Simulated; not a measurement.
# SiO2 (P3_121): Li_i (void), q = +1

Aim: the structure, spin and electronic states of Li_i (void) in SiO2 (P3_121) with charge +1. The model is a cell of 72 host atoms with 1 Li put in.

Program: an electronic-structure code. Level of theory: plane-wave PAW DFT, r2SCAN; relaxation and single points of a defect supercell at fixed charge in a uniform background. Results are calculated unless marked as measured.

## 1. Starting point

The cell holds 73 atoms: 24 Si, 48 O and 1 Li. Cell: a = 9.842 Å, b = 9.842 Å, c = 10.833 Å, α = 90.0°, β = 90.0°, γ = 120.0°. It derives from SiO2 (space group P3_121). Nearest the centre at fractional (1.000, 0.173, 0.083): Li73 at 0.00 Å, O54 at 2.26 Å, O6 at 2.26 Å, O59 at 2.27 Å, O7 at 2.27 Å, O13 at 2.39 Å, O44 at 2.39 Å, Si1 at 2.47 Å. The cell carries charge +1.

The host's dielectric constants go in as inputs: (2.49, 2.49, 2.52) for the electrons alone, (4.64, 4.64, 4.86) with the ions, computed on the host (DFPT, PBEsol, on the r2SCAN cell), and a cell off the functional's own equilibrium shifts the ionic part.

The cell's shortest repeat is 9.8 Å.

## 2. Geometry, r2SCAN

Each atom starts 0.05 Å or so off its site in a random direction: a symmetric start keeps its symmetry, and would miss off-centre moves and Jahn–Teller distortions. Forces are taken at one point at (¼, ¼, ¼). The cell holds 1 electron fewer than the neutral one, with a uniform background that keeps it neutral on the whole.

qp1.relax/input.yaml

```yaml
crystal:
  lattice:
    - [9.84220413, 0.0, 0.0]
    - [-4.92110207, 8.52359881, 0.0]
    - [0.0, 0.0, 10.83306953]
  atoms:
    - { symbol: Si, position: [0.26551436, 0.26551436, 0.0] }
    - { symbol: Si, position: [0.0, 0.23448564, 0.33333333] }
    - { symbol: Si, position: [0.23448564, 0.0, 0.16666667] }
    - { symbol: O, position: [0.13451903, 0.2066065, 0.39229212] }
    - { symbol: O, position: [0.2933935, 0.42791253, 0.05895878] }
    - { symbol: O, position: [0.07208747, 0.36548097, 0.22562545] }
    - { symbol: O, position: [0.2066065, 0.13451903, 0.10770788] }
    - { symbol: O, position: [0.36548097, 0.07208747, 0.27437455] }
    - { symbol: O, position: [0.42791253, 0.2933935, 0.44104122] }
    - { symbol: Si, position: [0.26551436, 0.26551436, 0.5] }
    - { symbol: Si, position: [0.0, 0.23448564, 0.83333333] }
    - { symbol: Si, position: [0.23448564, 0.0, 0.66666667] }
    - { symbol: O, position: [0.13451903, 0.2066065, 0.89229212] }
    - { symbol: O, position: [0.2933935, 0.42791253, 0.55895878] }
    - { symbol: O, position: [0.07208747, 0.36548097, 0.72562545] }
    - { symbol: O, position: [0.2066065, 0.13451903, 0.60770788] }
    - { symbol: O, position: [0.36548097, 0.07208747, 0.77437455] }
    - { symbol: O, position: [0.42791253, 0.2933935, 0.94104122] }
    - { symbol: Si, position: [0.26551436, 0.76551436, 0.0] }
    - { symbol: Si, position: [0.0, 0.73448564, 0.33333333] }
    - { symbol: Si, position: [0.23448564, 0.5, 0.16666667] }
    - { symbol: O, position: [0.13451903, 0.7066065, 0.39229212] }
    - { symbol: O, position: [0.2933935, 0.92791253, 0.05895878] }
    - { symbol: O, position: [0.07208747, 0.86548097, 0.22562545] }
    - { symbol: O, position: [0.2066065, 0.63451903, 0.10770788] }
    - { symbol: O, position: [0.36548097, 0.57208747, 0.27437455] }
    - { symbol: O, position: [0.42791253, 0.7933935, 0.44104122] }
    - { symbol: Si, position: [0.26551436, 0.76551436, 0.5] }
    - { symbol: Si, position: [0.0, 0.73448564, 0.83333333] }
    - { symbol: Si, position: [0.23448564, 0.5, 0.66666667] }
    - { symbol: O, position: [0.13451903, 0.7066065, 0.89229212] }
    - { symbol: O, position: [0.2933935, 0.92791253, 0.55895878] }
    - { symbol: O, position: [0.07208747, 0.86548097, 0.72562545] }
    - { symbol: O, position: [0.2066065, 0.63451903, 0.60770788] }
    - { symbol: O, position: [0.36548097, 0.57208747, 0.77437455] }
    - { symbol: O, position: [0.42791253, 0.7933935, 0.94104122] }
    - { symbol: Si, position: [0.76551436, 0.26551436, 0.0] }
    - { symbol: Si, position: [0.5, 0.23448564, 0.33333333] }
    - { symbol: Si, position: [0.73448564, 0.0, 0.16666667] }
    - { symbol: O, position: [0.63451903, 0.2066065, 0.39229212] }
    - { symbol: O, position: [0.7933935, 0.42791253, 0.05895878] }
    - { symbol: O, position: [0.57208747, 0.36548097, 0.22562545] }
    - { symbol: O, position: [0.7066065, 0.13451903, 0.10770788] }
    - { symbol: O, position: [0.86548097, 0.07208747, 0.27437455] }
    - { symbol: O, position: [0.92791253, 0.2933935, 0.44104122] }
    - { symbol: Si, position: [0.76551436, 0.26551436, 0.5] }
    - { symbol: Si, position: [0.5, 0.23448564, 0.83333333] }
    - { symbol: Si, position: [0.73448564, 0.0, 0.66666667] }
    - { symbol: O, position: [0.63451903, 0.2066065, 0.89229212] }
    - { symbol: O, position: [0.7933935, 0.42791253, 0.55895878] }
    - { symbol: O, position: [0.57208747, 0.36548097, 0.72562545] }
    - { symbol: O, position: [0.7066065, 0.13451903, 0.60770788] }
    - { symbol: O, position: [0.86548097, 0.07208747, 0.77437455] }
    - { symbol: O, position: [0.92791253, 0.2933935, 0.94104122] }
    - { symbol: Si, position: [0.76551436, 0.76551436, 0.0] }
    - { symbol: Si, position: [0.5, 0.73448564, 0.33333333] }
    - { symbol: Si, position: [0.73448564, 0.5, 0.16666667] }
    - { symbol: O, position: [0.63451903, 0.7066065, 0.39229212] }
    - { symbol: O, position: [0.7933935, 0.92791253, 0.05895878] }
    - { symbol: O, position: [0.57208747, 0.86548097, 0.22562545] }
    - { symbol: O, position: [0.7066065, 0.63451903, 0.10770788] }
    - { symbol: O, position: [0.86548097, 0.57208747, 0.27437455] }
    - { symbol: O, position: [0.92791253, 0.7933935, 0.44104122] }
    - { symbol: Si, position: [0.76551436, 0.76551436, 0.5] }
    - { symbol: Si, position: [0.5, 0.73448564, 0.83333333] }
    - { symbol: Si, position: [0.73448564, 0.5, 0.66666667] }
    - { symbol: O, position: [0.63451903, 0.7066065, 0.89229212] }
    - { symbol: O, position: [0.7933935, 0.92791253, 0.55895878] }
    - { symbol: O, position: [0.57208747, 0.86548097, 0.72562545] }
    - { symbol: O, position: [0.7066065, 0.63451903, 0.60770788] }
    - { symbol: O, position: [0.86548097, 0.57208747, 0.77437455] }
    - { symbol: O, position: [0.92791253, 0.7933935, 0.94104122] }
    - { symbol: Li, position: [1.0, 0.173454, 0.083333] }
  host:
    repeats: [2, 2, 2]
    atoms:
      - { symbol: Si, position: [0.53102872, 0.53102872, 0.0] }
      - { symbol: Si, position: [0.0, 0.46897128, 0.66666667] }
      # ... 7 more atoms of the perfect host
total_charge: 1
basis:
  ecutwfc: 500
  xc_grid: 2
hamiltonian:
  xc: r2scan
  pseudopotentials: { kind: paw, paw: { folder: soft_1 } }
kpoints:
  mp_grid: { grid: [1, 1, 1], shift: [0.25, 0.25, 0.25] }
scf:
  occupations: { method: fixed }
  max_iter: 100
output:
  forces: true
  charged_corrections:
    epsilon: [2.49, 2.49, 2.52]
    static_epsilon: [4.64, 4.64, 4.86]
    defect_position: [1.0, 0.173454, 0.083333]
relax:
  f_tol: 0.02
  max_steps: 80
  random_displacement: { amplitude: 0.05, seed: 9739 }
checkpoint:
  write: "../qp1.relax.run"
  compress: false
  write_wavefunctions: true
  write_every: 100000
```

On the command line:

```
dft run input.yaml --threads 4 --pin off --max-ram 7536MiB --backend cpu --events-out ev --progress --plain --runs-dir out
```

Numbers of over 12 decimals in the logs are rounded to 6 here.

The log of the run:

```text
[... repeated set-up lines and file paths are left out, and long positions are rounded to six places ...]
Engine: dft, x86_64-unknown-linux-gnu
Pseudopotentials: kind: paw
Pseudopotential: Si, paw, valence charge 4, recommended cutoff 500 eV (meta_gga), soft_1/Si.paw
Pseudopotential: O, paw, valence charge 6, recommended cutoff 500 eV (meta_gga), soft_1/O.paw
Pseudopotential: Li, paw, valence charge 3, recommended cutoff 500 eV (meta_gga), soft_1/Li.paw
Functional definition: r2SCAN
  parameter k0 = 0.174
  parameter k1 = 0.065
  parameter a1 = 4.9479
  exchange = r2scan_x(k0 = k0, k1 = k1, a1 = a1)
  correlation = r2scan_c
Crystal: 73 atoms, lattice volume = 908.797 Å³
Basis set: ecut = 500 eV, 23025 PW (Γ), exchange–correlation on 144×144×160 points (8 copies of the dense FFT grid, shifted against one another)
Bands: 266, of which v1, the nominal top of the filled ones, is band 193 counted from 1 (192 counted from 0)
Symmetry: 1 space group operations
k-points: 1
Non-local potential: Si, projectors of the file, l = 0: 2, l = 1: 2, l = 2: 1
Non-local potential: O, projectors of the file, l = 0: 2, l = 1: 2, l = 2: 1
Non-local potential: Li, projectors of the file, l = 0: 3, l = 1: 2, l = 2: 1
PAW form: soft (Blöchl's): semilocal exchange-correlation on the pseudo side does not see the compensation charge
PAW frozen core: Si, regenerated for the run's functional (the file was generated under x = pbe(κ = 0.804, μ = 0.219515), c = pbe(β = 0.066725))
PAW frozen core: O, regenerated for the run's functional (the file was generated under x = pbe(κ = 0.804, μ = 0.219515), c = pbe(β = 0.066725))
PAW one-centre angular grid: Si, 302 points (default); XC on 160 Gauss nodes
PAW one-centre angular grid: O, 302 points (default); XC on 160 Gauss nodes
PAW one-centre angular grid: Li, 302 points (default); XC on 295 of its mesh's 2161 points in the sphere
Initial density: superposition of atomic densities (chi_scale 0.1, normalization cell, long waves kept (reshape's long-wave potential 0.24 eV rms))
Initial wavefunctions: pseudopotential atomic-orbital guess
Functional: x = r2scan, c = r2scan; τ floored in thin density (d = 2e-4 eV/Å³)
SCF iter   1: F=—  HF=-42963.043194 eV  |F-HF|=—  |Δ(HF+E_count)|=         —  Δρ=1.35e-1  dr2=1.51e2  dr2_τ=1.69e1  ethr=3.10e-3  ⟨swp⟩=6.0  Hψ=869  notcnv=0  defer=71
preconditioner: auto → Resta (q_TF=auto, 2.365 Å⁻¹)  ε∞=2.6  [insulator: Δε(μ)=7.873 eV  Ē_g=19.309 eV  n_scr=212 (ndim 8)  ℏωp=24.1 eV  f_vac=0.003  ε∞_Penn≈2.6]
SCF iter   2: F=—  HF=-42927.019437 eV  |F-HF|=—  |Δ(HF+E_count)|=    3.60e1  Δρ=4.45e-2  dr2=9.02e0  dr2_τ=3.07e0  ethr=3.10e-3  ⟨swp⟩=3.0  Hψ=618  notcnv=0  defer=69
SCF iter   3: F=—  HF=-42930.078673 eV  |F-HF|=—  |Δ(HF+E_count)|=    3.06e0  Δρ=2.22e-2  dr2=2.42e0  dr2_τ=1.74e-1  ethr=2.34e-3  ⟨swp⟩=3.0  Hψ=202  notcnv=0  defer=71
SCF iter   4: F=—  HF=-42930.556001 eV  |F-HF|=—  |Δ(HF+E_count)|=   4.77e-1  Δρ=2.33e-3  dr2=3.33e-2  dr2_τ=5.02e-3  ethr=6.27e-4  ⟨swp⟩=5.0  Hψ=394  notcnv=0  defer=71
SCF iter   5: F=—  HF=-42930.563829 eV  |F-HF|=—  |Δ(HF+E_count)|=   7.83e-3  Δρ=1.20e-3  dr2=8.80e-3  dr2_τ=1.27e-3  ethr=8.63e-6  ⟨swp⟩=3.0  Hψ=469  notcnv=0  defer=71
SCF iter   6: F=—  HF=-42930.565391 eV  |F-HF|=—  |Δ(HF+E_count)|=   1.56e-3  Δρ=4.07e-4  dr2=1.15e-3  dr2_τ=7.58e-5  ethr=2.28e-6  ⟨swp⟩=2.0  Hψ=365  notcnv=0  defer=71
SCF iter   7: F=—  HF=-42930.565783 eV  |F-HF|=—  |Δ(HF+E_count)|=   3.93e-4  Δρ=1.41e-4  dr2=1.40e-4  dr2_τ=8.69e-6  ethr=2.98e-7  ⟨swp⟩=2.0  Hψ=338  notcnv=0  defer=71
SCF iter   8: F=—  HF=-42930.565811 eV  |F-HF|=—  |Δ(HF+E_count)|=   2.74e-5  Δρ=4.17e-5  dr2=1.25e-5  dr2_τ=1.12e-6  ethr=3.63e-8  ⟨swp⟩=2.0  Hψ=374  notcnv=0  defer=71
SCF iter   9: F=-42930.565811 eV  HF=-42930.565811 eV  |F-HF|=4.58e-8  |Δ(HF+E_count)|=   2.92e-7  Δρ=5.75e-6  dr2=2.90e-7  dr2_τ=4.14e-8  ethr=2.59e-9  ⟨swp⟩=4.0  Hψ=799  notcnv=0
SCF 1 converged in 9 iterations: F = -42930.565811 eV  dr2 = 2.90e-7
  greatest PAW one-centre occupation: 0.999 electrons in one spin orbital (limit 2), on the Li atom at site 72 (counted from 0), in its partial waves of l = 0
relax step   1: F+E_penalty+E_count = -42930.56581103 eV  Δ(F+E_penalty+E_count) = +0.000e0 eV  max|allowed force component| = 4.754e0 eV/Å  Δτ_max = 0.0000 Å  (9 SCF iters, dr2 threshold 1.00e-5 eV, accepted)
[... the SCF cycles and remarks between the steps are left out from here to the last step ...]
relax step   2: F+E_penalty+E_count = -42932.77809545 eV  Δ(F+E_penalty+E_count) = -2.212e0 eV  max|allowed force component| = 3.116e0 eV/Å  Δτ_max = 0.0645 Å  (6 SCF iters, dr2 threshold 1.00e-4 eV, accepted)
relax step   3: F+E_penalty+E_count = -42934.38487204 eV  Δ(F+E_penalty+E_count) = -1.607e0 eV  max|allowed force component| = 5.365e-1 eV/Å  Δτ_max = 0.2000 Å  (6 SCF iters, dr2 threshold 1.00e-4 eV, accepted)
relax step   4: F+E_penalty+E_count = -42934.51083287 eV  Δ(F+E_penalty+E_count) = -1.260e-1 eV  max|allowed force component| = 2.602e-1 eV/Å  Δτ_max = 0.1771 Å  (6 SCF iters, dr2 threshold 1.80e-5 eV, accepted)
relax step   5: F+E_penalty+E_count = -42934.55970447 eV  Δ(F+E_penalty+E_count) = -4.887e-2 eV  max|allowed force component| = 1.306e-1 eV/Å  Δτ_max = 0.0659 Å  (7 SCF iters, dr2 threshold 4.23e-6 eV, accepted)
relax step   6: F+E_penalty+E_count = -42934.57388084 eV  Δ(F+E_penalty+E_count) = -1.418e-2 eV  max|allowed force component| = 1.010e-1 eV/Å  Δτ_max = 0.1172 Å  (6 SCF iters, dr2 threshold 4.01e-6 eV, accepted)
relax step   7: F+E_penalty+E_count = -42934.58516379 eV  Δ(F+E_penalty+E_count) = -1.128e-2 eV  max|allowed force component| = 4.924e-2 eV/Å  Δτ_max = 0.0946 Å  (7 SCF iters, dr2 threshold 2.57e-6 eV, accepted)
relax step   8: F+E_penalty+E_count = -42934.60249092 eV  Δ(F+E_penalty+E_count) = -1.733e-2 eV  max|allowed force component| = 1.036e-1 eV/Å  Δτ_max = 0.1971 Å  (8 SCF iters, dr2 threshold 5.77e-7 eV, accepted)
relax step   9: F+E_penalty+E_count = -42934.62622205 eV  Δ(F+E_penalty+E_count) = -2.373e-2 eV  max|allowed force component| = 2.437e-1 eV/Å  Δτ_max = 0.1985 Å  (7 SCF iters, dr2 threshold 2.55e-6 eV, accepted)
relax step  10: F+E_penalty+E_count = -42934.66265139 eV  Δ(F+E_penalty+E_count) = -3.643e-2 eV  max|allowed force component| = 1.897e-1 eV/Å  Δτ_max = 0.1949 Å  (6 SCF iters, dr2 threshold 5.94e-5 eV, accepted)
relax step  11: F+E_penalty+E_count = -42934.70355913 eV  Δ(F+E_penalty+E_count) = -4.091e-2 eV  max|allowed force component| = 1.354e-1 eV/Å  Δτ_max = 0.1948 Å  (6 SCF iters, dr2 threshold 2.18e-5 eV, accepted)
relax step  12: F+E_penalty+E_count = -42934.74191537 eV  Δ(F+E_penalty+E_count) = -3.836e-2 eV  max|allowed force component| = 1.548e-1 eV/Å  Δτ_max = 0.1949 Å  (6 SCF iters, dr2 threshold 9.35e-6 eV, accepted)
relax step  13: F+E_penalty+E_count = -42934.77589776 eV  Δ(F+E_penalty+E_count) = -3.398e-2 eV  max|allowed force component| = 1.531e-1 eV/Å  Δτ_max = 0.1932 Å  (6 SCF iters, dr2 threshold 1.22e-5 eV, accepted)
relax step  14: F+E_penalty+E_count = -42934.82641654 eV  Δ(F+E_penalty+E_count) = -5.052e-2 eV  max|allowed force component| = 1.114e-1 eV/Å  Δτ_max = 0.2000 Å  (6 SCF iters, dr2 threshold 2.30e-5 eV, accepted)
relax step  15: F+E_penalty+E_count = -42934.86948905 eV  Δ(F+E_penalty+E_count) = -4.307e-2 eV  max|allowed force component| = 9.957e-2 eV/Å  Δτ_max = 0.1952 Å  (6 SCF iters, dr2 threshold 6.57e-6 eV, accepted)
relax step  16: F+E_penalty+E_count = -42934.90715633 eV  Δ(F+E_penalty+E_count) = -3.767e-2 eV  max|allowed force component| = 4.452e-2 eV/Å  Δτ_max = 0.1534 Å  (7 SCF iters, dr2 threshold 5.25e-6 eV, accepted)
relax step  17: F+E_penalty+E_count = -42934.91030161 eV  Δ(F+E_penalty+E_count) = -3.145e-3 eV  max|allowed force component| = 2.353e-2 eV/Å  Δτ_max = 0.0567 Å  (8 SCF iters, accepted)
SCF iter   1: F=—  HF=-42934.908629 eV  |F-HF|=—  |Δ(HF+E_count)|=         —  Δρ=6.48e-4  dr2=2.48e-3  dr2_τ=2.81e-2  ethr=5.91e-6  ⟨swp⟩=5.0  Hψ=530  notcnv=0  defer=71
SCF iter   2: F=—  HF=-42934.909878 eV  |F-HF|=—  |Δ(HF+E_count)|=   1.25e-3  Δρ=3.89e-4  dr2=9.40e-4  dr2_τ=4.43e-5  ethr=6.43e-7  ⟨swp⟩=2.0  Hψ=469  notcnv=0  defer=71
SCF iter   3: F=—  HF=-42934.909849 eV  |F-HF|=—  |Δ(HF+E_count)|=   2.93e-5  Δρ=1.43e-4  dr2=1.18e-4  dr2_τ=2.14e-5  ethr=2.43e-7  ⟨swp⟩=2.0  Hψ=390  notcnv=0  defer=71
SCF iter   4: F=—  HF=-42934.909827 eV  |F-HF|=—  |Δ(HF+E_count)|=   2.18e-5  Δρ=5.56e-5  dr2=1.46e-5  dr2_τ=1.62e-6  ethr=3.06e-8  ⟨swp⟩=2.0  Hψ=387  notcnv=0  defer=69
SCF iter   5: F=—  HF=-42934.910579 eV  |F-HF|=—  |Δ(HF+E_count)|=   7.52e-4  Δρ=2.35e-5  dr2=4.21e-6  dr2_τ=6.54e-7  ethr=3.78e-9  ⟨swp⟩=2.0  Hψ=390  notcnv=0  defer=69
SCF iter   6: F=—  HF=-42934.910578 eV  |F-HF|=—  |Δ(HF+E_count)|=   7.64e-7  Δρ=7.42e-6  dr2=4.12e-7  dr2_τ=1.30e-8  ethr=1.09e-9  ⟨swp⟩=2.0  Hψ=322  notcnv=0  defer=69
SCF iter   7: F=-42934.910578 eV  HF=-42934.910578 eV  |F-HF|=1.95e-8  |Δ(HF+E_count)|=   1.31e-7  Δρ=2.16e-6  dr2=3.36e-8  dr2_τ=2.63e-9  ethr=2.59e-11  ⟨swp⟩=5.0  Hψ=838  notcnv=0
SCF 18 converged in 7 iterations: F = -42934.910578 eV  dr2 = 3.36e-8
relax step  18: F+E_penalty+E_count = -42934.91057783 eV  Δ(F+E_penalty+E_count) = -2.762e-4 eV  max|allowed force component| = 1.949e-2 eV/Å  Δτ_max = 0.0123 Å  (7 SCF iters, accepted)
NSCF: frozen V_eff on 1 k-points
the band table was solved once a step of the walk had ended and its energy, with any forces and stress, was formed, with the checks that follow a solve (1456 applications of the Hamiltonian). They found nothing against the state; [...]
iter 1 solved again at ethr=8.76e-12 eV; its pass at ethr=3.10e-3 eV (dr2=3.38e-8 eV) is discarded
SCF iter   1: F=—  HF=-42934.910578 eV  |F-HF|=—  |Δ(HF+E_count)|=         —  Δρ=2.16e-6  dr2=3.35e-8  dr2_τ=2.63e-9  ethr=8.76e-12  ⟨swp⟩=1.0  Hψ=738  notcnv=0
SCF iter   2: F=-42934.910578 eV  HF=-42934.910578 eV  |F-HF|=1.98e-9  |Δ(HF+E_count)|=   7.70e-9  Δρ=8.34e-7  dr2=5.73e-9  dr2_τ=4.25e-10  ethr=8.69e-12  ⟨swp⟩=3.0  Hψ=655  notcnv=0
SCF 19 converged in 2 iterations: F = -42934.910578 eV  dr2 = 5.73e-9
NSCF: frozen V_eff on 1 k-points
the band table was solved once a step of the walk had ended and its energy, with any forces and stress, was formed, with the checks that follow a solve (938 applications of the Hamiltonian). They found nothing against the state; [...]
SCF converged after 2 iterations
Free energy (F): -42934.910578 eV
Harris-Foulkes:  -42934.910578 eV  (|F-HF|=1.98e-9)
Internal energy: -42934.910578 eV  (E = F + TS)
E sigma→0 (E₀):  -42934.910578 eV
Fermi energy:    2.096804 eV
--- Per-component energies (eV) ---
  E_band       = -2000.859825
  E_kinetic    = 9409.449934
  E_local      = -23482.348270  (includes V_loc(G=0)·N_el)
  E_nonlocal   = 2969.307788
  E_hartree    = 8615.309189
  E_xc         = -4723.896410
  E_vxc        = -6226.326958  (∫ρ·V_xc dr)
  E_paw        = -20428.908960  (= ΣΔE_a)
  E_vpaw       = -2290.878897  (= ΣTr[D̂ρ^β])
  E_aug_tail   = 0.013804  (compensation charges beyond the density's cutoff)
  E_vtau       = 389.304366  (kinetic-family band-sum trace: ∫τ·v_τ [+ j·A + Jᵃ·Aᵃ] dr)
  E_ewald      = -15290.470085
  E_core_change = -3.367568  (= ΣΔE_core)
  E_smearing   = -0.000000  (= −TS)
  E_closure    = -0.000000  (closes the sum)
  E_deformation_potential = 12.030443  (in the stress; not in F)
  Σ components = -42934.910578   (vs F -42934.910578, Δ=0.00e0)
--- Forces (eV/Å), atoms counted from 1 ---
  atom   1  Si     0.00291547     0.00881078    -0.00412680
  atom   2  Si     0.00156692     0.00713021     0.01679501
  [... 2 atoms left out ...]
  atom   5  O      0.00032254    -0.00034812    -0.00071946
  atom   6  O     -0.00060620     0.00192316    -0.00541699
  atom   7  O     -0.00050096    -0.00471679    -0.00127495
  [... 5 atoms left out ...]
  atom  13  O     -0.00430189    -0.00361125     0.00144883
  [... 25 atoms left out ...]
  atom  39  Si     0.00246827     0.00687350     0.01634890
  [... 4 atoms left out ...]
  atom  44  O     -0.00758119    -0.00885798    -0.01165756
  [... 9 atoms left out ...]
  atom  54  O     -0.00580061     0.00008347     0.00608752
  [... 4 atoms left out ...]
  atom  59  O     -0.00076645    -0.00700464    -0.00205759
  [... 13 atoms left out ...]
  atom  73  Li     0.00107973    -0.00072012    -0.00193693
  max |Σ_I F_I| component: 2.25e-3 eV/Å
--- Charged-cell corrections in eV (Makov–Payne, q = +1.000 e, ε = [4.640, 4.640, 4.860]) ---
  F (periodic)     = -42934.910578  (uncorrected; the corrections below are reported, never added to it)
  E_corr1          = +0.447975  (monopole, q²α_M/2ε̄L, of the cell on which ε is isotropic)
  F Makov-Payne    = -42934.462603  (F + E_corr1; no measured alignment; for a localised charge, not one spread in a band: unchecked)
  no potential alignment in this run, which stands beside a crystal: run the host's input off dft write-host-input, and read the two finished runs by dft place-levels (neither reads a slab, a wire or a sheet, whose cell leaves a vacuum)
--- Band table (eV) ---
  k-point 0: bands = ["-41.9465", "-18.2378", "-18.1665", "-17.9410", [... 258 left out ...] "15.0213", "15.0659", "15.1102", "15.1513"]
--- Relaxed structure (18 steps of the walk, 18 accepted, 0 SCFs on fresh bases) ---
  F+E_penalty+E_count = -42934.91057783 eV   max|allowed force component| = 1.949e-2 eV/Å
  atoms:
    - { symbol: Si, position: [0.274737, 0.276873, 0.001010] }
    - { symbol: Si, position: [0.000420, 0.233740, 0.333759] }
    [... 2 atoms left out ...]
    - { symbol: O, position: [0.301053, 0.434295, 0.064581] }
    - { symbol: O, position: [0.071796, 0.363036, 0.224442] }
    - { symbol: O, position: [0.205219, 0.130454, 0.099907] }
    [... 5 atoms left out ...]
    - { symbol: O, position: [0.127926, 0.206855, 0.902448] }
    [... 25 atoms left out ...]
    - { symbol: Si, position: [0.732523, -0.001072, 0.167732] }
    [... 4 atoms left out ...]
    - { symbol: O, position: [0.865973, 0.071513, 0.273006] }
    [... 9 atoms left out ...]
    - { symbol: O, position: [0.927592, 0.299653, 0.940222] }
    [... 4 atoms left out ...]
    - { symbol: O, position: [0.796193, 0.925112, 0.060288] }
    [... 13 atoms left out ...]
    - { symbol: Li, position: [1.011446, 0.013638, 0.001599] }
```

Elapsed: 2.4 min, on 4 threads of Intel Xeon 6975P-C (Granite Rapids), shared host; peak memory 2.2 GiB; 8.8 min of CPU time.

[end of part 1 of 2]

[Logs are printed without paths, hosts, clocks, repeated set-up lines and the standing remarks that a program may print on its own settings, such as how far it seeks lower states.]

[Hosts, paths, dates, database ids (printed as entryN), source tags and the programs' standing remarks are cut or masked in the printed files.]

[A defect's name tells the site on which it was built; relaxed atoms can leave that site.]

[For some hosts the program warned that the k-mesh of the response run may be too coarse for force constants and the static dielectric constant; such warnings are not shown here.]
